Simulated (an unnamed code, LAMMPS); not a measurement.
**A ladder of settings on glassy 85GeO2-15Li2O (mol %) (78 atoms)**

One fixed geometry of glassy 85GeO2-15Li2O (mol %) (78 atoms) is solved on a ladder of settings. A setting counts as converged where the r.m.s. difference of forces stays under 1 % of the r.m.s. force.

Calculated with the unnamed code; Kohn-Sham DFT, PBE, PAW (set soft_2), plane waves.

Report form: the programs' logs are mostly left out.

**1. The starting structure**

The cell holds 78 atoms: 22 Ge, 8 Li and 48 O. Cell: a = 10.364 Å, b = 10.364 Å, c = 10.364 Å, α = 90.0°, β = 90.0°, γ = 90.0°. 78 atoms (22 Ge, 8 Li, 48 O) placed at random at 3.6 g/cm³, melted at 4000 K for 10 ps at fixed volume with the Morse and Coulomb pair potential with partial charges (Pedone, Malavasi, Menziani, Cormack and Segre, J. Phys. Chem. B 110, 11780 (2006)). Quenched from 4000 K to 300 K at 10 K/ps and fixed volume, held 10 ps at zero pressure.

Before any run, some limits are plain. The quench rate of 10 K/ps is many orders above laboratory rates, so the cell is likely richer in defects and strain than a real sample. The network of bonds at the start is that of the classical potential that made the cell, and needn't be the one that DFT or experiment would give. Sampling is at Γ alone, for a cell whose shortest periodic width is 10 Å.

**2. How the cell was made**

A classical potential supplies the starting structure, since it reaches far longer times than DFT.

This step: classical MD, Morse and Coulomb pair potential with partial charges (Pedone, Malavasi, Menziani, Cormack and Segre, J. Phys. Chem. B 110, 11780 (2006)) (LAMMPS 22 Jul 2025 - Update 4).

in.lmp

```
# melt-quench of Ge22Li8O48
units metal
atom_style charge
boundary p p p
region box block 0 10.3772 0 10.3772 0 10.3772
create_box 3 box
mass 1 72.6300   # Ge
mass 2 6.9400   # Li
mass 3 15.9990   # O
create_atoms 1 random 22 619084 NULL overlap 1.5 maxtry 2000
create_atoms 2 random 8 619091 NULL overlap 1.5 maxtry 2000
create_atoms 3 random 48 619098 NULL overlap 1.5 maxtry 2000
pair_style hybrid/overlay pedone 5.5 coul/long 8.0
pair_coeff * * coul/long
pair_coeff 1 3 pedone 0.158118 2.294230 2.261313 5   # Ge-O
pair_coeff 2 3 pedone 0.001114 3.429506 2.681360 1   # Li-O
pair_coeff 3 3 pedone 0.042395 1.379316 3.618701 22   # O-O
set type 1 charge 2.4
set type 2 charge 0.6
set type 3 charge -1.2
kspace_style pppm 1.0e-4
neigh_modify delay 0 every 1 check yes
thermo_style custom step time temp pe press density
thermo_modify norm yes
timestep 0.002
thermo 100
min_style cg
minimize 1e-4 1e-4 200 2000
reset_timestep 0
velocity all create 4000 619085 mom yes dist gaussian
fix lim all nve/limit 0.05
fix lan all langevin 4000 4000 0.2 619086 zero yes
thermo 500
run 1000 post no
# [... 7 lines left out ...]
fix md all nvt temp 4000 300 0.2
run 185000 post no
unfix md
thermo 1666
fix md all npt temp 300 300 0.2 iso 0 0 2
run 5000 post no
unfix md
write_dump all custom glass.dump id type xs ys zs modify sort id
```

Started as:

```sh
lmp -in in.lmp -log none -nocite
```

**3. Plane-wave single point**

This run is the reference for what follows, at a cutoff of 420 eV.

input.yaml

```yaml
crystal:
  lattice:
    - [10.36408, 0.0, 0.0]
    - [0.0, 10.36408, 0.0]
    - [0.0, 0.0, 10.36408]
  atoms:
    - { symbol: Ge, position: [0.98795, 0.98284, 0.34205] }
    - { symbol: Ge, position: [0.64539, 0.64199, 0.44172] }
    - { symbol: Ge, position: [0.27933, 0.99261, 0.66214] }
    - { symbol: Ge, position: [0.32802, 0.10093, 0.95235] }
    - { symbol: Ge, position: [0.58936, 0.05615, 0.16336] }
    - { symbol: Ge, position: [0.29177, 0.82302, 0.10745] }
    - { symbol: Ge, position: [0.31062, 0.30202, 0.69423] }
    - { symbol: Ge, position: [0.53008, 0.33508, 0.45959] }
[... 66 atom lines left out ...]
    - { symbol: O, position: [0.96882, 0.25145, 0.12733] }
    - { symbol: O, position: [0.15323, 0.37728, 0.43662] }
    - { symbol: O, position: [0.05327, 0.67366, 0.80733] }
    - { symbol: O, position: [0.46891, 0.10352, 0.05217] }
kpoints:
  mp_grid: { grid: [1, 1, 1] }
hamiltonian:
  xc: pbe
scf:
  occupations: { method: fixed }
output:
  forces: true
  stress: true
  populations: true
  dos:
    method: { smearing: { sigma: 0.1 } }
    de: 0.1
    projected: { site_lists: { Ge: [Ge], Li: [Li], O: [O] } }
  eigenvalues: true
  write_density: true
  write_potential: true
  volumetric_format: npy
  elf: true
```

Started as:

```sh
dft run input.yaml --threads 4 --pin off --max-ram 8192MiB --backend cpu --events-out ev --progress --plain --runs-dir out
```

It took 40 s on 4 threads of Arm Neoverse N1, shared host; peak memory 1.5 GiB; 2.1 min of CPU time.

The program notes that the exchange-correlation potential is rough where the density is thin.

The run gave:

```
free energy                                      : -123361.0188 eV
free energy per atom                             : -1581.5515 eV/atom
SCF cycles                                       : 9
pressure                                         : 6.845 GPa
r.m.s. force component                           : 1.172 eV/Å
longest force                                    : 4.455 eV/Å
Fermi energy                                     : 3.987 eV
gap (highest filled to lowest empty level) : 1.444 eV
spilling of the projection                       : 0.00548
```

The r.m.s. force component of 1.2 eV/Å and the pressure of 6.8 GPa set the scale for the differences below.

**4. Functional PBEsol**

PBEsol restores the gradient expansion of exchange for slowly varying densities and usually gives shorter bonds in solids than PBE.

This step: Kohn-Sham DFT, PBEsol, PAW (set soft_2), plane waves (unnamed code).

input.yaml, as its differences from that of step 3:

```diff
@@ -10,3 +10,3 @@
 hamiltonian:
-  xc: pbe
+  xc: pbesol
 scf:
@@ -22,5 +22 @@
   eigenvalues: true
-  write_density: true
-  write_potential: true
-  volumetric_format: npy
-  elf: true
```

It took 38 s on 4 threads; peak memory 1.5 GiB; 2.1 min of CPU time.

Forces differ from the reference by 100 meV/Å r.m.s., 8.5 % of their size; the pressure by -3.7 GPa and the gap by -0.043 eV.

**5. Cutoff 200 eV**

The basis is cut, and this run measures the price in accuracy. It goes from 420 to 200 eV.

This step: Kohn-Sham DFT, PBE, PAW (set soft_2), plane waves (unnamed code).

input.yaml, the sections that differ from step 4:

```yaml
hamiltonian:
  xc: pbe
output:
  forces: true
  stress: true
  populations: intrinsic
  dos:
    method: { smearing: { sigma: 0.08 } }
    de: 0.1
    projected: { site_lists: { Ge: [Ge], Li: [Li], O: [O] } }
  eigenvalues: true
basis:
  ecutwfc: "200 eV"
# crystal, kpoints, scf: as in step 4
```

Run time: 19 s. Hardware: 4 threads; peak memory 0.72 GiB; 60 s of CPU time.

The program notes that the cutoff lies under the one recommended for these potentials.

Forces differ from the reference by 285 meV/Å r.m.s., 24 % of their size, far over a tolerance of 1 %; the energy by +6673 meV/atom, the pressure by -0.88 GPa and the gap by -0.61 eV. The setting is coarser than the default on purpose.

**6. Support functions medium**

The cell is solved in localised support functions. Besides, the program derives a nominal cutoff of 464 eV for this run, against the reference's 420.

This step: Kohn-Sham DFT, PBE, PAW (set soft_2), localised support functions (medium) (unnamed code).

input.yaml, the sections that differ from step 5:

```yaml
scf:
  occupations: { method: fixed }
  eigensolver: { kind: { support_functions: { accuracy: medium } } }
  max_iter: 150
output:
  forces: true
  stress: true
  populations: true
  dos:
    method: { smearing: { sigma: 0.1 } }
    de: 0.1
    projected: { site_lists: { Ge: [Ge], Li: [Li], O: [O] } }
  eigenvalues: true
# crystal, kpoints, hamiltonian: as in step 5
# basis: removed
```

It took 4.9 min on 4 threads; peak memory 2.9 GiB.

The program notes that the band table was not solved further than the SCF left it and it switched symmetry off.

Keys that differ from the reference: support_functions.accuracy = "medium" and scf.max_iter = 150.

Forces differ from the reference by 4.3 meV/Å r.m.s., 0.36 % of their size, within a tolerance of 1 %; the energy by -7.3 meV/atom and the pressure by -0.098 GPa. It took 4.9 min and 15 cycles; the reference's time can't be set against it, since the two runs asked for unlike analyses.

**7. Functional r2SCAN (500 eV)**

The meta-GGA r2SCAN uses the kinetic energy density as well as the density and its gradient. Besides, the cutoff goes from 420 to 500 eV.

This step: Kohn-Sham DFT, r2SCAN, PAW (set soft_2), plane waves (unnamed code).

input.yaml, the sections that differ from step 6:

```yaml
hamiltonian:
  xc: r2scan
scf:
  occupations: { method: fixed }
output:
  forces: true
  stress: true
  populations: true
  dos:
    method: { smearing: { sigma: 0.15 } }
    de: 0.1
    projected: { site_lists: { Ge: [Ge], Li: [Li], O: [O] } }
  eigenvalues: true
# crystal, kpoints: as in step 6
```

Wall time 91 s (4 threads); peak memory 3.2 GiB; 5.4 min of CPU time.

Forces differ from the reference by 164 meV/Å r.m.s., 14 % of their size; the pressure by -5.5 GPa and the gap by +0.56 eV. It took 91 s and 10 cycles; the reference's time can't be set against it, since the two runs asked for unlike analyses.

**8. What each setting buys**

Each row is set against the plane-wave reference (Kohn-Sham DFT, PBE, PAW (set soft_2), plane waves; r.m.s. force component 1.17 eV/Å). Energies are set beside the reference only for runs with its functional, potentials and electron count. The program adds a Pulay correction for the finite basis to its stress, so pressure follows the cutoff otherwise than in a code without one. Times are for 4 threads of Arm Neoverse N1, shared host. The reference's time includes ELF and grids, which some other runs skip.

| run | Δ force, r.m.s. (meV/Å) | share of r.m.s. force (%) | Δ energy (meV/atom) | Δ pressure (GPa) | Δ gap (eV) | cycles | time | host memory (GiB) |
| --- | --- | --- | --- | --- | --- | --- | --- | --- |
| reference | - | - | - | - | - | 9 | 40 s | 1.5 |
| functional PBEsol | 99.8 | 8.52 | - | -3.66 | -0.043 | 10 | 38 s | 1.5 |
| cutoff 200 eV | 285 | 24.3 | 6673 | -0.879 | -0.614 | 12 | 19 s | 0.72 |
| support functions medium | 4.27 | 0.364 | -7.30 | -0.098 | 4.0e-4 | 15 | 4.9 min | 2.9 |
| functional r2SCAN (500 eV) | 164 | 14.0 | - | -5.46 | 0.558 | 10 | 91 s | 3.2 |

**9. The reference in detail**

With the settings judged, the reference run is read for its physics.

Neighbours are counted within 2.08 Å (O-Ge), 2.58 Å (O-Li).

Length of the force by element and coordination:

```
element  coordination  atoms  mean length of the force (eV/Å)  spread  least   most
     Ge           all     22                             1.90   0.781  0.677   3.64
     Li           all      8                            0.661   0.302  0.295   1.31
     Li             2      1                            0.888       0  0.888  0.888
     Li             3      4                            0.785   0.303  0.593   1.31
     Li             4      2                            0.482   0.165  0.317  0.647
     Li             5      1                            0.295       0  0.295  0.295
      O           all     48                             1.94   0.944  0.312   4.46
      O             2     31                             1.68   0.851  0.312   4.34
      O             3     15                             2.37   0.957  0.860   4.46
      O             4      2                             2.78   0.442   2.34   3.23
```

Löwdin charges by element and coordination (they lack the spilled electrons, 0.044 e an atom on average):

| element | coordination | atoms | mean charge (e) | spread | least | most |
| --- | --- | --- | --- | --- | --- | --- |
| Ge | all | 22 | 1.62 | 0.0452 | 1.53 | 1.68 |
| Li | all | 8 | 0.798 | 0.015 | 0.770 | 0.821 |
| Li | 2 | 1 | 0.816 | 0 | 0.816 | 0.816 |
| Li | 3 | 4 | 0.802 | 0.012 | 0.791 | 0.821 |
| Li | 4 | 2 | 0.796 | 0.0052 | 0.791 | 0.802 |
| Li | 5 | 1 | 0.770 | 0 | 0.770 | 0.770 |
| O | all | 48 | -0.803 | 0.0768 | -1.03 | -0.696 |
| O | 2 | 31 | -0.764 | 0.0191 | -0.802 | -0.696 |
| O | 3 | 15 | -0.856 | 0.0767 | -0.975 | -0.759 |
| O | 4 | 2 | -1.02 | 0.0089 | -1.03 | -1.01 |

States in the cell by windows of 1 eV, zero at the Fermi level; the larger projections on atomic orbitals stand beside the total:

```csv
from (eV),to (eV),total,O p,Ge p,Ge s
-14,-12,0.0,0.0,0.0,0.0
-12,-11,2.7,1.6,0.1,0.9
-11,-10,5.3,3.1,0.2,1.7
-10,-9,8.7,5.1,0.5,2.4
-9,-8,11.4,7.0,1.0,2.5
-8,-7,9.9,6.4,1.3,1.5
-7,-6,22.8,16.7,4.9,0.6
-6,-5,19.2,14.2,4.4,0.2
-5,-4,19.1,15.2,2.2,0.3
-4,-3,45.4,39.0,3.5,0.3
-3,-2,57.6,53.9,1.8,0.2
-2,-1,57.6,55.2,0.9,0.1
-1,0,26.8,25.8,0.4,0.0
0,1,1.4,1.4,0.0,0.0
1,2,2.0,0.2,0.1,0.9
2,3,1.2,0.2,0.1,0.5
3,4,10.0,2.0,1.6,4.1
4,5,11.4,2.2,2.2,3.9
```

With fixed occupations the program's Fermi level is the highest filled level; weight inside the gap is the broadening of levels at its edges.

Between -26 and -14 eV lie 316 more states.

The levels nearest the highest filled one (over half full), pooled over k-points and spins:

```csv
level less the highest filled one (eV),occupation
-0.519,2
-0.488,2
-0.406,2
-0.366,2
-0.203,2
0,2
1.44,0
2.95,0
3.13,0
3.34,0
3.59,0
3.74,0
```

Valence density in the ac plane at fractional y = 0.292, with atoms of Ge and Li and O within 0.2 Å of it. It is the smooth field of the valence electrons, not physical close to the nuclei.

Ten steps, logarithmic in the rise over the least value, from '0' (0 e/Å³) to '9' (35 e/Å³), each cell a mean:
```
25873100000000000000000000112
32221110000111100112211011344
42100100002333111135432222466
31000000013565211245532332355
10000000013565200123322221122
00000001233332100001111110000
00000013785210000000000000000
00000013896210000000000000000
00000001343221000000000000000
00000000112332100000000000000
31000000012343111111000000003
63000000001222232222100000015
31011100000011465321000000002
00011110000001354210000023321
00011100000023321100000145541
01210000000245531000000145541
14530000001256631000001234321
03420000001234420000002454210
10000123222221100000014896211
21001355432210000000013685233
42001356521110000000001222345
32111234310011000000000001234
23542111100001100000000000112
27983100000000000000000000001
```
Columns run along a (10.4 Å), rows up along c (10.4 Å). Atoms in or near the plane, at fractional coordinates: Ge at (0.31, 0.69), Ge at (0.08, 0.00), Ge at (0.83, 0.21), Li at (0.00, 0.51), O at (0.95, 0.88), O at (0.41, 0.83), O at (0.24, 0.15), O at (0.47, 0.31), O at (0.89, 0.36).

(Continued in part 2 of 2.)

[Logs are printed without paths, hosts, clocks, repeated set-up lines and the standing remarks that a program may print on its own settings, such as how far it seeks lower states.]

[Hosts, paths, dates, database ids (printed as entryN), source tags and the programs' standing remarks are cut or masked in the printed files.]
